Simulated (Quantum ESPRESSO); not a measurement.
# Monolayer T-MgI2: surface electronic structure

Aim: the bands that angle-resolved photoemission would see on monolayer T-MgI2, and the vacuum level.

Calculated with Quantum ESPRESSO 7.5; DFT, PBEsol, plane waves, ultrasoft GBRV pseudopotentials, scalar-relativistic, in the first sound run; inputs show where later runs differ.

This is a report of a sequence of runs, with most program output left out.

The database entry behind the starting cell has ideal inner coordinates that were not refined, so it need not match the best structure at ambient conditions.

## (1) Starting point

Symmetry: P-3m1, No. 164, trigonal system. Conventional cell: a = 4.140 Å, b = 4.140 Å, c = 6.880 Å, α = 90.00°, β = 90.00°, γ = 120.00°. I has 3 Mg at 2.94 Å nearest. Nearest to Mg lie 6 I at 2.94 Å. Farther neighbours and most contacts between anions are not listed.

Structure file:

```cif
data_structure
_symmetry_space_group_name_H-M 'P-3m1'
_symmetry_Int_Tables_number 164
_cell_length_a 4.1400
_cell_length_b 4.1400
_cell_length_c 6.8800
_cell_angle_alpha 90.000
_cell_angle_beta 90.000
_cell_angle_gamma 120.000
_cell_volume 102.12
loop_
_atom_site_label
_atom_site_type_symbol
_atom_site_symmetry_multiplicity
_atom_site_Wyckoff_symbol
_atom_site_fract_x
_atom_site_fract_y
_atom_site_fract_z
_atom_site_occupancy
I1 I 2 d 0.66667 0.33333 0.75000 1
Mg1 Mg 1 a 0.00000 0.00000 0.00000 1
```

## (2) Projected DOS and spectra

projwfc.x splits the states by atom and shell, which the spectra need, since each shell has its own cross section.

projwfc.in reads:

```
&projwfc
  prefix = 'pes'
  outdir = './tmp'
  filpdos = 'pes'
  ngauss = 0
  degauss = 0.00735
  DeltaE = 0.05
  Emin = -25.02
  Emax = 16.98
/
```

Started as:

```
$ OMP_NUM_THREADS=1 mpirun -n 4 projwfc.x -nk 4 -in projwfc.in > projwfc.out
```

It took 1.2 s on 4 MPI ranks of Arm Neoverse V2, shared host.

Numbers from this step:

* zero of energy: valence-band maximum
* gap from the DOS mesh: 3.406 eV
* share of occupied states in no projected shell: 0.0149 of the occupied states in the window

This run's widths, added to any smearing of the DOS itself: Gaussian 0.2 eV, Lorentzian 0.2 eV. Table of intensity by binding energy, zero at the valence-band maximum; values in % of the maximum within 13 eV:

```
binding energy (eV)  21.2 eV  40.8 eV  100 eV  1486.7 eV  5950 eV
                 -1     1.73     1.74    1.20       1.39    0.992
                  0     24.2     24.2    16.4       19.2     13.6
                  1     80.7     81.0    55.2       64.2     45.6
                  2     49.5     49.9    34.3       39.6     28.1
                  3     47.9     50.7    38.1       40.7     28.9
                  4     3.69     3.96    3.01       3.15     2.22
                  5    0.860    0.913   0.711      0.768    0.560
                  6    0.433    0.471   0.404      0.437    0.333
                  7    0.268    0.310   0.321      0.342    0.278
                  8    0.184    0.246   0.344      0.358    0.314
                  9    0.135    0.255   0.525      0.535    0.502
                 10    0.103    0.466    1.41       1.41     1.39
                 11        -     10.2    38.1       38.2     38.2
                 12        -     4.98    16.6       15.8     15.5
                 13        -    0.333    1.03       1.01    0.997
```

Maxima picked by a test of local sharpness, so broad peaks and shoulders can be missing; peaks within 0.45 eV of a curve's cut are left out. Valence peaks, by row:

```
photon energy (eV)  binding energy (eV)  height (% of the maximum within 13 eV)  main shell  its share (%)
              21.2                3.064                                    48.3        I 5p           98.8
              21.2               0.6141                                     100        I 5p          99.94
              40.8                11.31                                   26.88        I 5s          94.09
              40.8                3.114                                   51.91        I 5p          91.28
              40.8               0.6141                                     100        I 5p          99.42
               100                11.31                                     100        I 5s          98.29
               100                3.164                                   39.94        I 5p          78.95
               100               0.6141                                   67.77        I 5p           98.6
              1487                11.31                                     100        I 5s          99.02
              1487                3.114                                   41.44        I 5p          91.02
              1487               0.6141                                   79.42        I 5p          99.66
              5950                11.31                                     100        I 5s          99.42
              5950                3.114                                   29.35        I 5p          91.14
              5950               0.6141                                   56.34        I 5p          99.62
```

Recipe: projected DOS times atomic cross section and asymmetry factor (unpolarised light, 45° from the beam), occupied states only, a Lorentzian width of 0.2 eV growing by 0 eV per eV of binding energy, and a resolution of 0.2 eV. Curves are cut 10 eV under the photon energy, above any shell that the free atom's threshold puts out of reach, or at the lower edge of the window: 10.2 eV at 21.2 eV, 13.8 eV at 40.8 eV, 13.8 eV at 100 eV, 13.8 eV at 1486.7 eV and 13.8 eV at 5950 eV. Matrix elements of the solid and inelastic losses aren't modelled, nor non-dipole terms, which matter above 3 keV.

Share of each shell in the spectrum's area (%), by photon energy:

```
shell  21.2 eV  40.8 eV  100 eV  1486.7 eV  5950 eV
 I 5s      0.0      7.8    32.1       29.6     37.5
 I 5p     99.7     89.6    63.8       69.4     62.0
Mg 3s      0.3      2.1     3.4        0.9      0.4
```

Cross sections used, in Mb an electron:

```
shell  21.2 eV  40.8 eV  100 eV  1486.7 eV  5950 eV
 I 5s        -    0.050   0.046     9.6e-4   7.1e-5
 I 5p      1.9     0.19   0.024     7.5e-4   3.8e-5
Mg 3s     0.12    0.085   0.029     1.8e-4   4.8e-6
```

## (3) Relaxation

System of this step: MgI2. The cell holds 3 atoms: 2 I and 1 Mg. Its edges and angles: a = 4.140 Å, b = 4.140 Å, c = 18.440 Å, α = 90.0°, β = 90.0°, γ = 120.0°. It derives from MgI2. How the cell was made: sheets cut from a layered crystal; 1 sheet. Regions: L1, 1 atom (1 I); L2, 1 atom (1 Mg); L3, 1 atom (1 I). Vacuum lies along c.

The cut or typed positions aren't at rest, and spectra shift with geometry, so the relaxation comes first. A dispersion term is on.

relax.in reads:

```
&control
  calculation = 'relax'
  prefix = 'pes'
  outdir = './tmp'
  pseudo_dir = './pp'
  tprnfor = .true.
  nstep = 45
  forc_conv_thr = 0.00117
/
&system
  ibrav = 0
  nat = 3
  ntyp = 2
  ecutwfc = 40.0
  ecutrho = 200.0
  occupations = 'smearing'
  nbnd = 20
  smearing = 'fd'
  degauss = 0.00147
  vdw_corr = 'dft-d3'
  dftd3_version = 4
/
&electrons
  conv_thr = 1.8e-08
  mixing_beta = 0.3
  electron_maxstep = 120
  mixing_mode = 'local-TF'
/
&ions
/
ATOMIC_SPECIES
I 126.9045 i_pbesol_v1.uspp.F.UPF
Mg 24.3050 mg_pbesol_v1.4.uspp.F.UPF
CELL_PARAMETERS angstrom
 4.140000000 0.000000000 0.000000000
 -2.070000000 3.585345172 0.000000000
 0.000000000 0.000000000 18.440000000
ATOMIC_POSITIONS crystal
I 0.333333333 0.666666667 0.593275488
Mg 0.000000000 0.000000000 0.500000000
I 0.666666667 0.333333333 0.406724512
K_POINTS automatic
6 6 1 0 0 0
```

Started as:

```
$ OMP_NUM_THREADS=1 mpirun -n 4 pw.x -nk 4 -in relax.in > relax.out
```

Elapsed: 57 s, on 4 MPI ranks; 3.8 min of CPU time.

The steps of the relaxation:

```
step  energy less that of the first step (eV)  largest force (eV/Å)
   1                                   0.0000                0.3137
   2                                  -0.0039                0.2841
   3                                  -0.0077                0.2514
   4                                  -0.0125                0.2021
   5                                  -0.0177                0.1252
   6                                  -0.0209                0.0059
   7                                  -0.0209                0.0002
```

The atoms that moved most (Å):

```
atom     dx     dy      dz  length
  I3  0.000  0.000   0.065   0.065
  I1  0.000  0.000  -0.065   0.065
```

Final coordinates:

```
CELL_PARAMETERS angstrom
4.14000 0.00000 0.00000
-2.07000 3.58534 0.00000
0.00000 0.00000 18.44000
ATOMIC_POSITIONS crystal
I 0.33333 0.66667 0.58973
Mg 0.00000 0.00000 0.50000
I 0.66667 0.33333 0.41027
```

Numbers from this step:

```yaml
free_energy: -3478.2817 eV
fermi_energy: -1.742 eV
gap_on_the_k_mesh: 3.638 eV
```

The relaxation ends 7.0 meV an atom lower, with a largest force of 2.2e-4 eV/Å.

## (4) Self-consistent run

The self-consistent run comes first.

scf.in reads:

```
&control
  calculation = 'scf'
  prefix = 'pes'
  outdir = './tmp'
  pseudo_dir = './pp'
  tprnfor = .true.
/
&system
  ibrav = 0
  nat = 3
  ntyp = 2
  ecutwfc = 40.0
  ecutrho = 200.0
  occupations = 'smearing'
  nbnd = 20
  smearing = 'fd'
  degauss = 0.00147
/
&electrons
  conv_thr = 1.8e-08
  mixing_beta = 0.3
  electron_maxstep = 120
  mixing_mode = 'local-TF'
/
ATOMIC_SPECIES
I 126.9045 i_pbesol_v1.uspp.F.UPF
Mg 24.3050 mg_pbesol_v1.4.uspp.F.UPF
CELL_PARAMETERS angstrom
 4.139999900 0.000000000 0.000000000
 -2.069999950 3.585343410 0.000000000
 0.000000000 0.000000000 18.439998380
ATOMIC_POSITIONS crystal
I 0.333333330 0.666666670 0.589731250
Mg 0.000000000 0.000000000 0.500000000
I 0.666666670 0.333333330 0.410268750
K_POINTS automatic
6 6 1 0 0 0
```

Started as:

```
$ OMP_NUM_THREADS=1 mpirun -n 4 pw.x -nk 4 -in scf.in > scf.out
```

Elapsed: 14 s, on 4 MPI ranks; 54 s of CPU time.

This step gave:

```yaml
free_energy: -3477.7063 eV
```

## (5) Planar potential and vacuum level

pp.x writes the bare plus Hartree potential and average.x takes its planar mean, whose flat part in the vacuum is the vacuum level.

pp.in reads:

```
&inputpp
  prefix = 'pes'
  outdir = './tmp'
  filplot = 'v.dat'
  plot_num = 11
/
```

average.in reads:

```
1
v.dat
1.0
400
3
3.779
```

Started as:

```
$ OMP_NUM_THREADS=1 pp.x -in pp.in > pp.out
$ OMP_NUM_THREADS=1 average.x < average.in > average.out
```

The job ended after 2 s (1 MPI rank).

This step gave:

* ionisation potential, upper face: 6.423 eV
* upper vacuum level less the lowest empty level (Kohn–Sham affinity): 2.785 eV
* ionisation potential, lower face: 6.423 eV

From the valence-band maximum. Table of planar mean, electrostatic potential by z:

```
z (Å)  planar mean, electrostatic potential (eV)
    0                                       6.42
    1                                       6.42
    2                                       6.42
    3                                       6.42
    4                                       6.42
    5                                       6.40
    6                                       5.92
    7                                      -3.34
    8                                      -7.09
    9                                      -3.20
   10                                      -1.16
   11                                      -10.2
   12                                       4.53
   13                                       6.33
   14                                       6.42
   15                                       6.42
   16                                       6.42
   17                                       6.42
   18                                       6.42
```

## (6) Bands by layer

The bands are solved at chosen points on the fixed potential, and their plane-wave coefficients give each state's share by layer.

bands.in reads:

```
&control
  calculation = 'bands'
  prefix = 'pes'
  outdir = './tmp'
  pseudo_dir = './pp'
  verbosity = 'high'
/
&system
  ibrav = 0
  nat = 3
  ntyp = 2
  ecutwfc = 40.0
  ecutrho = 200.0
  occupations = 'smearing'
  nbnd = 20
  smearing = 'fd'
  degauss = 0.00147
/
&electrons
  conv_thr = 1.8e-08
  mixing_beta = 0.3
  electron_maxstep = 120
  mixing_mode = 'local-TF'
  diago_full_acc = .true.
/
ATOMIC_SPECIES
I 126.9045 i_pbesol_v1.uspp.F.UPF
Mg 24.3050 mg_pbesol_v1.4.uspp.F.UPF
CELL_PARAMETERS angstrom
 4.139999900 0.000000000 0.000000000
 -2.069999950 3.585343410 0.000000000
 0.000000000 0.000000000 18.439998380
ATOMIC_POSITIONS crystal
I 0.333333330 0.666666670 0.589731250
Mg 0.000000000 0.000000000 0.500000000
I 0.666666670 0.333333330 0.410268750
K_POINTS crystal
48
 0.33333333 0.33333333 0.00000000 1
 0.31666667 0.31666667 0.00000000 1
 0.30000000 0.30000000 0.00000000 1
 0.28333333 0.28333333 0.00000000 1
 0.26666667 0.26666667 0.00000000 1
 0.25000000 0.25000000 0.00000000 1
 ! [... 40 more points ...]
 0.36666667 0.26666667 0.00000000 1
 0.35000000 0.30000000 0.00000000 1
```

Started as:

```
$ OMP_NUM_THREADS=1 mpirun -n 4 pw.x -nk 4 -in bands.in > bands.out
```

Run time: 23 s. Hardware: 4 MPI ranks.

A(k,E), total over k along the path and E. Zero: valence-band maximum.

Ten even steps from '0' (0.02 eV⁻¹) to '9' (3.96 eV⁻¹), each cell a mean:
```
333224666665556665432111135433
000112235654444543334444541000
000112233233333332111111100000
222221101232223212221000012222
000000000001210000012222221000
000000000000000000000011000000
000000000000000000000000000000
000000000000000000000000000000
000000000000000000000000000000
000000000000000000000000000000
000000011234543221110000000000
222233467899999866555444432222
444456545643334565544555544444
223433344100000133333444454322
544434321000000002321110112445
544333222221111222333322223345
333221111111111111122333333333
000000000000000000000011110000
000000000000000000000000000000
000000000000000000000000000000
000000000000000000000000000000
000000000000000000000000000000
```
Columns: k along the path (Å⁻¹) from 0 to 2.39; rows upwards: E (eV) from -6.57 to 6.46.

A(k,E), top over k along the path and E. Zero: valence-band maximum.

Values in eV⁻¹, 12 rows by 16 columns, each cell a mean:
```
0.26 0.25 0.32 0.54 0.65 0.56 0.47 0.50 0.57 0.49 0.39 0.36 0.39 0.46 0.37 0.26
0.17 0.18 0.19 0.20 0.24 0.33 0.29 0.32 0.33 0.26 0.18 0.18 0.20 0.11 0.13 0.17
0.06 0.05 0.04 0.03 0.04 0.10 0.20 0.15 0.05 0.06 0.15 0.17 0.18 0.18 0.11 0.06
0.01 0.01 0.01 0.02 0.02 0.03 0.03 0.03 0.02 0.02 0.02 0.03 0.03 0.03 0.02 0.01
0.02 0.02 0.02 0.02 0.03 0.04 0.04 0.04 0.03 0.03 0.02 0.02 0.02 0.02 0.02 0.02
0.04 0.05 0.06 0.08 0.14 0.27 0.43 0.35 0.22 0.14 0.10 0.08 0.07 0.06 0.05 0.04
0.47 0.47 0.57 0.72 0.83 0.99 0.89 0.96 0.92 0.75 0.66 0.62 0.62 0.57 0.50 0.47
0.42 0.50 0.48 0.47 0.39 0.13 0.08 0.09 0.24 0.42 0.39 0.40 0.42 0.48 0.50 0.42
0.59 0.49 0.41 0.29 0.21 0.19 0.19 0.19 0.20 0.26 0.38 0.33 0.30 0.31 0.42 0.59
0.10 0.10 0.07 0.04 0.04 0.04 0.04 0.04 0.04 0.04 0.07 0.17 0.22 0.21 0.16 0.11
0.02 0.02 0.01 0.01 0.01 0.01 0.01 0.01 0.01 0.01 0.01 0.02 0.02 0.02 0.02 0.02
0.01 0.01 0.01 0.01 0.01 0.01 0.01 0.01 0.01 0.01 0.01 0.01 0.01 0.01 0.01 0.01
```
Columns: k along the path (Å⁻¹) from 0 to 2.39; rows upwards: E (eV) from -6.57 to 6.46.

A(k,E), middle over k along the path and E. Zero: valence-band maximum.

Ten even steps from '0' (0.003 eV⁻¹) to '9' (0.463 eV⁻¹), each cell a mean:
```
886668997676567665543222249988
111234456642123544556776762111
222345665333333344222222111112
666653211333333334542110124666
110000000002221000135654553111
000000000000000000000122100000
000000000000000000000000000000
000000000000000000000000000000
000000000000000000000000000000
000000000000000000000000000000
000000000112221110000000000000
122222344466666543333322222211
433333333542223444444555433334
112333443100000132234454554211
344555421000000012321110012443
654444555544444555554332223456
333433222334443322234443333333
000000000000000000000111111000
000000000000000000000000000000
000000000000000000000000000000
000000000000000000000000000000
000000000000000000000000000000
```
Columns: k along the path (Å⁻¹) from 0 to 2.39; rows upwards: E (eV) from -6.57 to 6.46.

Peaks of A(k,E) at the labelled points: for each region the eleven nearest the zero at most, each over 6 % of that point's highest, and the highest may be left out; weight and spread sum the levels within three half widths or 0.3 eV, so near peaks share levels. Peaks of the spectral function, the first 40 of 51 rows:

```
point  weight on  E (eV)  A (1/eV)  weight near the peak  rms spread of levels (eV)
    K      total   -3.19     1.907                     1                          0
    K      total   -2.51     3.542                     3                      0.254
    K      total   -1.99     2.114                     3                      0.254
    K      total   -0.77     3.282                     2                          0
    K      total    4.51     1.633                     1                          0
    K      total    6.47     3.197                     2                          0
    K        top   -3.19     0.532                 0.273                          0
    K        top   -2.51     1.058                 0.961                      0.263
    K        top   -1.99     0.746                 0.961                      0.263
    K        top   -0.77     1.053                 0.641                          0
    K        top    4.51     0.411                 0.251                          0
    K        top    6.47      0.86                 0.538                          0
    K     middle   -3.19     0.259                 0.138                          0
    K     middle   -2.51     0.482                 0.307                      0.132
    K     middle   -0.77     0.331                 0.202                          0
    K     middle    4.51     0.496                 0.306                          0
    K     middle    6.47     0.836                 0.523                          0
    Γ      total   -3.05     1.637                     1                          0
    Γ      total   -0.27     4.609                     5                      0.244
    Γ      total   -0.05     4.435                     4                      0.148
    Γ      total    4.07     1.781                     1                          0
    Γ      total    4.81     1.871                     1                          0
    Γ      total    5.97     2.717                     2                       0.12
    Γ        top   -3.05      0.42                 0.255                          0
    Γ        top   -0.27     1.521                 1.645                      0.239
    Γ        top   -0.05     1.508                 1.353                      0.148
    Γ        top    4.07     0.469                 0.265                          0
    Γ        top    4.81      0.49                 0.266                          0
    Γ        top    6.01     0.698                 0.476                      0.113
    Γ     middle   -3.05     0.475                 0.296                          0
    Γ     middle   -0.29     0.349                 0.374                      0.251
    Γ     middle    4.07     0.257                 0.147                          0
    Γ     middle    4.81     0.232                 0.125                          0
    M      total   -3.59     1.778                     1                          0
    M      total   -2.97     1.807                     1                          0
    M      total   -1.29      2.95                     3                      0.287
    M      total   -0.67      2.61                     3                      0.313
    M      total    3.63     1.648                     1                          0
    M      total    5.51     2.656                     2                      0.097
    M        top   -3.59     0.507                 0.281                          0
```

States with weight above 0.08 nearest the zero at K of the zone, within the window kept, -3.6 to 6.6 eV (levels that the program groups as degenerate share a row):

```
E (eV)  weight, total  weight, top  weight, middle
 -3.20           1.00         0.27            0.14
 -2.52           2.00         0.59            0.29
 -1.98           1.00         0.37            0.02
 -0.77           2.00         0.64            0.20
  4.51           1.00         0.25            0.31
  6.48           2.00         0.54            0.52
```

States with weight above 0.08 nearest the zero at Γ of the zone, within the window kept, -3.6 to 6.6 eV (levels that the program groups as degenerate share a row):

```
E (eV)  weight, total  weight, top  weight, middle
 -3.05           1.00         0.26            0.30
 -0.66           1.00         0.29            0.11
 -0.30           2.00         0.66            0.16
  0.00           2.00         0.70            0.10
  4.07           1.00         0.27            0.15
  4.82           1.00         0.27            0.12
  5.78           1.00         0.15            0.02
  6.02           1.00         0.32            0.03
```

States with weight above 0.08 nearest the zero at M of the zone, within the window kept, -3.6 to 6.6 eV (levels that the program groups as degenerate share a row):

```
E (eV)  weight, total  weight, top  weight, middle
 -3.59           1.00         0.28            0.14
 -2.96           1.00         0.32            0.11
 -1.39           1.00         0.30            0.14
 -1.21           1.00         0.32            0.10
 -0.71           1.00         0.30            0.12
 -0.46           1.00         0.38            0.02
  3.64           1.00         0.23            0.24
  5.42           1.00         0.30            0.11
  5.61           1.00         0.28            0.20
```

(Continued in part 2 of 2.)

[Logs are printed without paths, hosts, clocks, repeated set-up lines and the standing remarks that a program may print on its own settings, such as how far it seeks lower states.]

[Hosts, paths, dates, database ids (printed as entryN), source tags and the programs' standing remarks are cut or masked in the printed files.]

[Maps of the electrostatic potential energy from the unnamed code leave out the sawtooth potential of an applied field or a dipole correction, so their vacuum need not be flat; work functions include it.]
